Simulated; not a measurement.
# Polarisability and absorbance of two-dimensional AsN (model structure)

Aim: how much light one layer of AsN (model structure) absorbs, and at which energies. The structure is a model built here, which may or may not match a known phase.

Main program and level: unnamed code; DFT, PBE, plane-wave PAW, default files, scalar-relativistic, independent-particle optical response without local fields.

## 1. Starting point

The cell holds 2 atoms: 1 As and 1 N. Cell: a = 3.157 Å, b = 3.157 Å, c = 25.879 Å, α = 90.0°, β = 90.0°, γ = 60.0°. All P replaced by N in a single layer of AsP. Vacuum lies along c. The height across the vacuum is the one that the program set for its solve, not the one typed.

As a file:

```cif
data_structure
_symmetry_space_group_name_H-M 'P 1'
_symmetry_Int_Tables_number 1
_cell_length_a 3.1569
_cell_length_b 3.1569
_cell_length_c 25.8793
_cell_angle_alpha 90.000
_cell_angle_beta 90.000
_cell_angle_gamma 60.000
_cell_volume 223.36
loop_
_atom_site_label
_atom_site_type_symbol
_atom_site_fract_x
_atom_site_fract_y
_atom_site_fract_z
_atom_site_occupancy
As1 As 0.66667 0.66667 0.35266 1
N2 N 0.00000 0.00000 0.31249 1
```

## 2. Relaxation

Spectra hang on bond lengths, so the cell is first brought to its minimum.

This step: DFT, PBE, plane-wave PAW, default files, scalar-relativistic, relaxation.

Contents of input.yaml:

```yaml
crystal:
  lattice:
    - [3.15693449, 0.0, 0.0]
    - [1.57846725, 2.73398547, 0.0]
    - [0.0, 0.0, 17.21363121]
  atoms:
    - { symbol: As, position: [0.66666667, 0.66666667, 0.53019821] }
    - { symbol: "N", position: [0.0, 0.0, 0.46980179] }
  periodic: [true, true, false]
kpoints:
  mp_grid: { grid: [10, 10, 1] }
scf:
  occupations: { method: fermi_dirac, width: 0.05 }
hamiltonian:
  xc: pbe
  pseudopotentials: { kind: paw }
output:
  forces: true
  stress: true
relax:
  f_tol: 0.02
  max_steps: 50
  cell: {}
```

On the command line:

```sh
$ dft run input.yaml --threads 4 --pin off --max-ram 8192MiB --backend cpu --events-out ev --progress --plain --runs-dir out
```

Numbers of over 12 decimals in the logs are rounded to 6 here.

What it wrote:

```text
Warning: crystal.periodic: the lattice vector that does not repeat stood 0.000° off the slab's normal, 17.214 Å along it as the deck builds it. The run solves the slab on a vector along the normal, 25.879 Å long, with every atom where it was (on the deck's vector they left 16.17 Å outside them, and the widest stretch free of ions among them is 1.04 Å). A fractional position that the run reports is one of the run's ce [...]
crystal.periodic: the lattice vector that does not repeat stood 0.000° off the slab's normal, 17.214 Å along it as the deck builds it. The run solves the slab on a vector along the normal, 25.879 Å long, with every atom where it was (on the deck's vector they left 16.17 Å outside them, and the widest stretch free of ions among them is 1.04 Å). A fractional position that the run reports is one of the run's cell, which [...]
Engine: dft, x86_64-unknown-linux-gnu
Pseudopotentials: kind: paw
Pseudopotential: As, paw, valence charge 15, recommended cutoff 420 eV (normal), As.paw
Pseudopotential: N, paw, valence charge 5, recommended cutoff 420 eV (normal), N.paw
Functional definition: PBE
  parameter kappa = 0.804
  parameter beta = 0.066725
  exchange = pbe_x(kappa = kappa, mu = beta*pi^2/3)
  correlation = pbe_c(beta = beta)
Crystal: 2 atoms, lattice volume = 223.364 Å³
Basis set: ecut = 420 eV, 4311 PW (Γ), exchange–correlation on 48×48×360 points (8 copies of the dense FFT grid, shifted against one another)
Bands: 14, of which v1, the nominal top of the filled ones, is band 10 counted from 1 (9 counted from 0)
Symmetry: 6 space group operations
Space group: P3m1 (ITA 156), of the structure as read, at distance tolerance 6.1e-5 Å
k-points: 14 of 100 (time reversal used)
Non-local potential: As, projectors of the file, l = 0: 2, l = 1: 2, l = 2: 3, l = 3: 1
Non-local potential: N, projectors of the file, l = 0: 2, l = 1: 2, l = 2: 1
PAW form: soft (Blöchl's): semilocal exchange-correlation on the pseudo side does not see the compensation charge
PAW one-centre angular grid: As, 590 points (default); XC on 64 Gauss nodes
PAW one-centre angular grid: N, 110 points (default); XC on 64 Gauss nodes
Initial density: superposition of atomic densities (neutral atoms: chi_scale 0, normalization atom), corrected by the library's trained network
Initial wavefunctions: pseudopotential atomic-orbital guess
Functional: x = pbe(κ = 0.804, μ = 0.219515), c = pbe(β = 0.066725)
SCF iter   1: F=—  HF=-5238.526584 eV  |F-HF|=—  |Δ(HF+E_count)|=         —  Δρ=2.18e-3  dr2=1.10e-2  ethr=1.77e-3  ⟨swp⟩=9.8  Hψ=1507  notcnv=0
preconditioner: auto → none  [insulator: Δε(μ)=1.660 eV  Ē_g=10.972 eV  σ=0.050 eV  W_gap=1.00  n_scr=14 (ndim 8)  ℏωp=7.9 eV  f_vac=0.812  D(μ)=0.00/eV (n_scr^D=0)  ε∞_Penn≈1.5]
SCF iter   2: F=—  HF=-5238.528699 eV  |F-HF|=—  |Δ(HF+E_count)|=   2.12e-3  Δρ=2.07e-3  dr2=2.36e-2  ethr=5.50e-5  ⟨swp⟩=3.4  Hψ=549  notcnv=0
SCF iter   3: F=—  HF=-5238.528902 eV  |F-HF|=—  |Δ(HF+E_count)|=   2.03e-4  Δρ=1.74e-3  dr2=2.28e-2  ethr=5.50e-5  ⟨swp⟩=2.3  Hψ=297  notcnv=0
SCF iter   4: F=—  HF=-5238.526742 eV  |F-HF|=—  |Δ(HF+E_count)|=   2.16e-3  Δρ=6.58e-4  dr2=2.71e-3  ethr=5.50e-5  ⟨swp⟩=2.2  Hψ=263  notcnv=0
SCF iter   5: F=—  HF=-5238.526633 eV  |F-HF|=—  |Δ(HF+E_count)|=   1.09e-4  Δρ=9.58e-5  dr2=3.31e-5  ethr=1.36e-5  ⟨swp⟩=2.1  Hψ=261  notcnv=0
SCF iter   6: F=—  HF=-5238.526631 eV  |F-HF|=—  |Δ(HF+E_count)|=   1.94e-6  Δρ=3.86e-5  dr2=2.95e-6  ethr=1.66e-7  ⟨swp⟩=3.2  Hψ=355  notcnv=0
SCF iter   7: F=—  HF=-5238.526635 eV  |F-HF|=—  |Δ(HF+E_count)|=   4.34e-6  Δρ=4.91e-5  dr2=9.08e-6  ethr=1.47e-8  ⟨swp⟩=3.6  Hψ=412  notcnv=0
SCF iter   8: F=—  HF=-5238.526633 eV  |F-HF|=—  |Δ(HF+E_count)|=   2.08e-6  Δρ=1.39e-5  dr2=6.38e-7  ethr=1.47e-8  ⟨swp⟩=2.1  Hψ=278  notcnv=0
SCF iter   9: F=-5238.526633 eV  HF=-5238.526633 eV  |F-HF|=1.06e-8  |Δ(HF+E_count)|=   1.63e-7  Δρ=1.28e-6  dr2=1.23e-8  ethr=5.00e-10  ⟨swp⟩=5.0  Hψ=921  notcnv=0
SCF 1 converged in 9 iterations: F = -5238.526633 eV  dr2 = 1.23e-8
  greatest PAW one-centre occupation: 0.999 electrons in one spin orbital (limit 2), on the As atom at site 0 (counted from 0), in its partial waves of l = 2
relax step   1: F+E_penalty+E_count = -5238.52663278 eV  Δ(F+E_penalty+E_count) = +0.000e0 eV  max|allowed force component| = 1.713e0 eV/Å  Δτ_max = 0.0000 Å  P = -6.818 N/m  Ω = 223.364 Å³  fix = [c, alpha, beta]  reactions: c -0.000 N/m  (9 SCF iters, dr2 threshold 1.00e-7 eV, accepted)
Crystal: 2 atoms, lattice volume = 210.346 Å³
Basis set: ecut = 420 eV, 4071 PW (Γ), exchange–correlation on 48×48×360 points (8 copies of the dense FFT grid, shifted against one another)
Initial density: handed on by an earlier stage of this run
Initial wavefunctions: those handed on with the density
iter 1 solved again at ethr=6.20e-4 eV; its pass at ethr=3.10e-3 eV (dr2=1.24e-1 eV) is discarded
SCF iter   1: F=—  HF=-5238.812323 eV  |F-HF|=—  |Δ(HF+E_count)|=         —  Δρ=7.45e-3  dr2=1.24e-1  ethr=6.20e-4  ⟨swp⟩=2.0  Hψ=1567  notcnv=0
preconditioner: auto → none  [insulator: Δε(μ)=1.973 eV  Ē_g=11.786 eV  σ=0.050 eV  W_gap=1.00  n_scr=14 (ndim 8)  ℏωp=8.1 eV  f_vac=0.811  D(μ)=0.00/eV (n_scr^D=0)  ε∞_Penn≈1.5]
SCF iter   2: F=—  HF=-5238.838932 eV  |F-HF|=—  |Δ(HF+E_count)|=   2.66e-2  Δρ=8.73e-3  dr2=4.25e-1  ethr=6.20e-4  ⟨swp⟩=3.7  Hψ=431  notcnv=0  recentre
SCF iter   3: F=—  HF=-5238.789491 eV  |F-HF|=—  |Δ(HF+E_count)|=   4.94e-2  Δρ=3.40e-3  dr2=3.43e-2  ethr=6.20e-4  ⟨swp⟩=3.2  Hψ=402  notcnv=0
SCF iter   4: F=—  HF=-5238.784281 eV  |F-HF|=—  |Δ(HF+E_count)|=   5.21e-3  Δρ=7.38e-4  dr2=7.06e-4  ethr=1.71e-4  ⟨swp⟩=2.4  Hψ=345  notcnv=0
SCF iter   5: F=—  HF=-5238.784751 eV  |F-HF|=—  |Δ(HF+E_count)|=   4.70e-4  Δρ=5.04e-4  dr2=4.56e-4  ethr=3.53e-6  ⟨swp⟩=3.1  Hψ=385  notcnv=0
SCF iter   6: F=—  HF=-5238.784648 eV  |F-HF|=—  |Δ(HF+E_count)|=   1.03e-4  Δρ=6.04e-5  dr2=5.26e-6  ethr=2.28e-6  ⟨swp⟩=3.1  Hψ=361  notcnv=0
SCF iter   7: F=—  HF=-5238.784625 eV  |F-HF|=—  |Δ(HF+E_count)|=   2.32e-5  Δρ=2.75e-5  dr2=1.23e-6  ethr=2.63e-8  ⟨swp⟩=3.1  Hψ=419  notcnv=0
SCF iter   8: F=—  HF=-5238.784625 eV  |F-HF|=—  |Δ(HF+E_count)|=   2.15e-8  Δρ=1.44e-5  dr2=3.30e-7  ethr=6.17e-9  ⟨swp⟩=2.9  Hψ=362  notcnv=0
SCF iter   9: F=-5238.784625 eV  HF=-5238.784625 eV  |F-HF|=5.54e-9  |Δ(HF+E_count)|=   6.49e-8  Δρ=2.13e-6  dr2=7.40e-9  ethr=1.00e-9  ⟨swp⟩=6.3  Hψ=775  notcnv=0
SCF 2 converged in 9 iterations: F = -5238.784625 eV  dr2 = 7.40e-9
relax step   2: F+E_penalty+E_count = -5238.78462503 eV  Δ(F+E_penalty+E_count) = -2.580e-1 eV  max|allowed force component| = 6.941e-1 eV/Å  Δτ_max = 0.0330 Å  P = -3.994 N/m  Ω = 210.346 Å³  energy of the carried Pulay correction = +3.453e-3 eV  fix = [c, alpha, beta]  reactions: c -0.000 N/m  (9 SCF iters, dr2 threshold 2.00e-7 eV, accepted)
Crystal: 2 atoms, lattice volume = 190.442 Å³
Basis set: ecut = 420 eV, 3699 PW (Γ), exchange–correlation on 48×48×360 points (8 copies of the dense FFT grid, shifted against one another)
iter 1 solved again at ethr=7.08e-4 eV; its pass at ethr=3.10e-3 eV (dr2=1.42e-1 eV) is discarded
SCF iter   1: F=—  HF=-5238.871731 eV  |F-HF|=—  |Δ(HF+E_count)|=         —  Δρ=7.93e-3  dr2=1.42e-1  ethr=7.08e-4  ⟨swp⟩=1.6  Hψ=1674  notcnv=0
preconditioner: auto → none  [insulator: Δε(μ)=2.171 eV  Ē_g=12.808 eV  σ=0.050 eV  W_gap=1.00  n_scr=14 (ndim 8)  ℏωp=8.5 eV  f_vac=0.810  D(μ)=0.00/eV (n_scr^D=0)  ε∞_Penn≈1.4]
SCF iter   2: F=—  HF=-5238.908767 eV  |F-HF|=—  |Δ(HF+E_count)|=   3.70e-2  Δρ=9.06e-3  dr2=4.55e-1  ethr=7.08e-4  ⟨swp⟩=4.4  Hψ=476  notcnv=0  recentre
SCF iter   3: F=—  HF=-5238.847386 eV  |F-HF|=—  |Δ(HF+E_count)|=   6.14e-2  Δρ=3.00e-3  dr2=2.46e-2  ethr=7.08e-4  ⟨swp⟩=3.9  Hψ=484  notcnv=0
SCF iter   4: F=—  HF=-5238.843971 eV  |F-HF|=—  |Δ(HF+E_count)|=   3.42e-3  Δρ=6.69e-4  dr2=5.32e-4  ethr=1.23e-4  ⟨swp⟩=2.9  Hψ=341  notcnv=0
SCF iter   5: F=—  HF=-5238.844344 eV  |F-HF|=—  |Δ(HF+E_count)|=   3.74e-4  Δρ=2.86e-4  dr2=1.46e-4  ethr=2.66e-6  ⟨swp⟩=3.3  Hψ=398  notcnv=0
SCF iter   6: F=—  HF=-5238.844296 eV  |F-HF|=—  |Δ(HF+E_count)|=   4.78e-5  Δρ=3.47e-5  dr2=1.76e-6  ethr=7.29e-7  ⟨swp⟩=2.8  Hψ=386  notcnv=0
SCF iter   7: F=—  HF=-5238.844295 eV  |F-HF|=—  |Δ(HF+E_count)|=   1.61e-6  Δρ=2.46e-5  dr2=7.86e-7  ethr=1.00e-9  ⟨swp⟩=8.8  Hψ=1062  notcnv=0
SCF iter   8: F=-5238.844295 eV  HF=-5238.844295 eV  |F-HF|=3.76e-8  |Δ(HF+E_count)|=   3.84e-8  Δρ=7.10e-6  dr2=6.81e-8  ethr=1.00e-9  ⟨swp⟩=4.7  Hψ=857  notcnv=0
SCF 3 converged in 8 iterations: F = -5238.844295 eV  dr2 = 6.81e-8
relax step   3: F+E_penalty+E_count = -5238.84429476 eV  Δ(F+E_penalty+E_count) = -5.967e-2 eV  max|allowed force component| = 1.820e-1 eV/Å  Δτ_max = 0.0099 Å  P = +2.666 N/m  Ω = 190.442 Å³  energy of the carried Pulay correction = +9.154e-3 eV  fix = [c, alpha, beta]  reactions: c +0.000 N/m  (8 SCF iters, dr2 threshold 2.00e-7 eV, accepted)
[...]
relax step   4: F+E_penalty+E_count = -5238.86261434 eV  Δ(F+E_penalty+E_count) = -1.832e-2 eV  max|allowed force component| = 8.643e-4 eV/Å  Δτ_max = 0.0033 Å  P = -0.387 N/m  Ω = 198.632 Å³  energy of the carried Pulay correction = +6.743e-3 eV  fix = [c, alpha, beta]  reactions: c -0.000 N/m  (6 SCF iters, dr2 threshold 2.00e-7 eV, accepted)
[...]
relax step   5: F+E_penalty+E_count = -5238.86349661 eV  Δ(F+E_penalty+E_count) = -8.823e-4 eV  max|allowed force component| = 1.010e-3 eV/Å  Δτ_max = 0.0012 Å  P = -0.035 N/m  Ω = 197.526 Å³  energy of the carried Pulay correction = +7.063e-3 eV  fix = [c, alpha, beta]  reactions: c -0.000 N/m  (5 SCF iters, dr2 threshold 2.00e-7 eV, accepted)
[...]
relax step   6: F+E_penalty+E_count = -5238.85982363 eV  Δ(F+E_penalty+E_count) = +3.673e-3 eV  max|allowed force component| = 9.489e-4 eV/Å  Δτ_max = 0.0000 Å  P = -0.133 N/m  Ω = 197.526 Å³  fix = [c, alpha, beta]  reactions: c -0.000 N/m  stress off target by 1.33e-1 N/m on what of the cell is left free  SCF on the basis re-selected at this cell (its energy is not comparable with the rows above)  (8 SCF iters)
[...]
relax step   7: F+E_penalty+E_count = -5238.85999830 eV  Δ(F+E_penalty+E_count) = -1.747e-4 eV  max|allowed force component| = 1.075e-4 eV/Å  Δτ_max = 0.0004 Å  P = -0.006 N/m  Ω = 197.141 Å³  energy of the carried Pulay correction = +1.105e-4 eV  fix = [c, alpha, beta]  reactions: c -0.000 N/m  (5 SCF iters, dr2 threshold 3.62e-8 eV, accepted)
iter 1 solved again at ethr=6.84e-7 eV; its pass at ethr=3.10e-3 eV (dr2=1.37e-4 eV) is discarded
SCF iter   1: F=—  HF=-5238.859886 eV  |F-HF|=—  |Δ(HF+E_count)|=         —  Δρ=4.10e-6  dr2=9.54e-9  ethr=6.84e-7  ⟨swp⟩=5.7  Hψ=2403  notcnv=0
eigensolver tolerance schedule: the retry pair's looser diagonalisation over-reported the residual by 14333.08 of it (diagonalisation noise at an unbounded share of the residual, at the tolerance the schedule requests for it); recorded, not acted on — ethr = c·dr2/N_el stays at c = 1.0e-1
preconditioner: auto → none  [insulator: Δε(μ)=1.996 eV  Ē_g=12.435 eV  σ=0.050 eV  W_gap=1.00  n_scr=14 (ndim 8)  ℏωp=8.4 eV  f_vac=0.812  D(μ)=0.00/eV (n_scr^D=0)  ε∞_Penn≈1.5]
SCF iter   2: F=—  HF=-5238.859898 eV  |F-HF|=—  |Δ(HF+E_count)|=   1.22e-5  Δρ=2.03e-6  dr2=3.89e-9  ethr=4.77e-11  ⟨swp⟩=4.9  Hψ=584  notcnv=0
SCF iter   3: F=—  HF=-5238.859898 eV  |F-HF|=—  |Δ(HF+E_count)|=   1.32e-9  Δρ=1.16e-6  dr2=1.38e-9  ethr=1.95e-11  ⟨swp⟩=2.8  Hψ=281  notcnv=0
SCF iter   4: F=—  HF=-5238.859898 eV  |F-HF|=—  |Δ(HF+E_count)|=   2.06e-9  Δρ=1.02e-6  dr2=6.07e-9  ethr=6.89e-12  ⟨swp⟩=3.6  Hψ=434  notcnv=0  recentre
SCF iter   5: F=—  HF=-5238.859898 eV  |F-HF|=—  |Δ(HF+E_count)|=  8.45e-10  Δρ=5.03e-7  dr2=2.02e-10  ethr=6.89e-12  ⟨swp⟩=2.8  Hψ=283  notcnv=0
SCF iter   6: F=-5238.859898 eV  HF=-5238.859898 eV  |F-HF|=4.00e-11  |Δ(HF+E_count)|=  2.74e-10  Δρ=1.36e-7  dr2=1.17e-11  ethr=1.00e-12  ⟨swp⟩=7.5  Hψ=1270  notcnv=0
SCF 8 converged in 6 iterations: F = -5238.859898 eV  dr2 = 1.17e-11
relax step   8: F+E_penalty+E_count = -5238.85989819 eV  Δ(F+E_penalty+E_count) = +1.001e-4 eV  max|allowed force component| = 1.514e-4 eV/Å  Δτ_max = 0.0000 Å  P = -0.008 N/m  Ω = 197.141 Å³  fix = [c, alpha, beta]  reactions: c -0.000 N/m  stress off target by 7.90e-3 N/m on what of the cell is left free  SCF on the basis re-selected at this cell (its energy is not comparable with the rows above)  (6 SCF iters)
basis re-selected at this cell: Δ(F+E_penalty+E_count) = +1.001e-4 eV, ΔP = -0.002 N/m vs the last step (what re-selecting the basis moved, of the pressure what is left beyond the Pulay correction that the steps carried, after the strain that the cell walked since its last selection, with what the two solves' SCF thresholds leave and, on support functions, any second-order correction that the steps lacked; it is no m [...]
SCF converged after 6 iterations
Free energy (F): -5238.859898 eV
Harris-Foulkes:  -5238.859898 eV  (|F-HF|=4.00e-11)
Internal energy: -5238.859898 eV  (E = F + TS)
E sigma→0 (E₀):  -5238.859898 eV
Fermi energy:    -5.612953 eV
--- Per-component energies (eV) ---
  E_band       = -554.411193
  E_kinetic    = 229.926186
  E_local      = -29018.708583  (includes V_loc(G=0)·N_el)
  E_nonlocal   = -623.003660
  E_hartree    = 14399.611350
  E_xc         = -138.264070
  E_vxc        = -154.184401  (∫ρ·V_xc dr)
  E_paw        = -1962.596536  (= ΣΔE_a)
  E_vpaw       = 212.336533  (= ΣTr[D̂ρ^β])
  E_aug_tail   = 0.000094  (compensation charges beyond the density's cutoff)
  E_ewald      = 11874.175320
  E_smearing   = -0.000000  (= −TS)
  E_closure    = 0.000000  (closes the sum)
  Σ components = -5238.859898   (vs F -5238.859898, Δ=0.00e0)
--- Forces (eV/Å), atoms counted from 1 ---
  atom   1  As    -0.00000000    -0.00000000    -0.00015308
  atom   2  N     -0.00000000    -0.00000000     0.00014969
  max |Σ_I F_I| component: 3.39e-6 eV/Å
--- 2D stress c σ (N/m, compression-positive) ---
       -0.007902      -0.000000      -0.000000
       -0.000000      -0.007902      -0.000000
       -0.000000      -0.000000      -0.000000
  P = ½ c Tr σ = -0.0079 N/m
--- Relaxed structure (6 steps of the walk, 6 accepted, 2 SCFs on fresh bases) ---
  F+E_penalty+E_count = -5238.85989819 eV   max|allowed force component| = 1.514e-4 eV/Å   (the final SCF, on the basis selected at the relaxed cell)
  cell:  # Å, volume = 197.1408 Å³
    - [2.965834, -2.712005906767077e-9, 0]
    - [1.482917, 2.568487, 0]
    - [0, 0, 25.879283]
  atoms:
    - { symbol: As, position: [0.666667, 0.666667, 0.350936] }
    - { symbol: N, position: [1.0469725196024996e-18, 1.6438254313773863e-17, 0.314215] }
```

It took 12 s on 4 threads of Intel Xeon Platinum 8488C (Sapphire Rapids), shared host; peak memory 0.61 GiB; 24 s of CPU time.

With the open boundary the program solves in a cell lengthened to 25.9 Å along the normal; volumes below are of that cell.

The steps of the relaxation:

```csv
step,energy less that of the first step (eV),largest force component (eV/Å),volume (Å³)
1,0.0000,1.7129,223.36
2,-0.2580,0.6941,210.35
3,-0.3177,0.1820,190.44
4,-0.3360,0.0009,198.63
5,-0.3369,0.0010,197.53
6*,-0.3332,0.0009,197.53
7,-0.3334,0.0001,197.14
8*,-0.3333,0.0002,197.14
```

Relaxation steps marked * repeat the geometry before them on a plane-wave basis chosen anew for their cell, so energy and pressure can jump there.

Forces are held to the 6 operations that the run works with; a distortion that breaks them can't arise in this run.

```csv
cell as run,before,after,change
a (Å),3.157,2.966,-6.1 %
b (Å),3.157,2.966,-6.1 %
```

The atoms that moved most (Å, along periodic axes as changes of fractional coordinates times the final cell, across vacuum about the mean position):

| atom | dx | dy | dz | length |
| --- | --- | --- | --- | --- |
| As1 | 0.000 | 0.000 | -0.045 | 0.045 |
| N2 | 0.000 | 0.000 | 0.045 | 0.045 |

The relaxed structure:

```
As N
1.0
     2.96583    0.00000    0.00000
     1.48292    2.56849    0.00000
     0.00000    0.00000   25.87928
As N
1 1
Cartesian
  2.9658 1.7123 9.0820
  0.0000 0.0000 8.1317
```

The relaxation ends with a largest force component of 1.5e-4 eV/Å.

[end of part 1 of 2]

[Logs are printed without paths, hosts, clocks, repeated set-up lines and the standing remarks that a program may print on its own settings, such as how far it seeks lower states.]

[Hosts, paths, dates, database ids (printed as entryN), source tags and the programs' standing remarks are cut or masked in the printed files.]
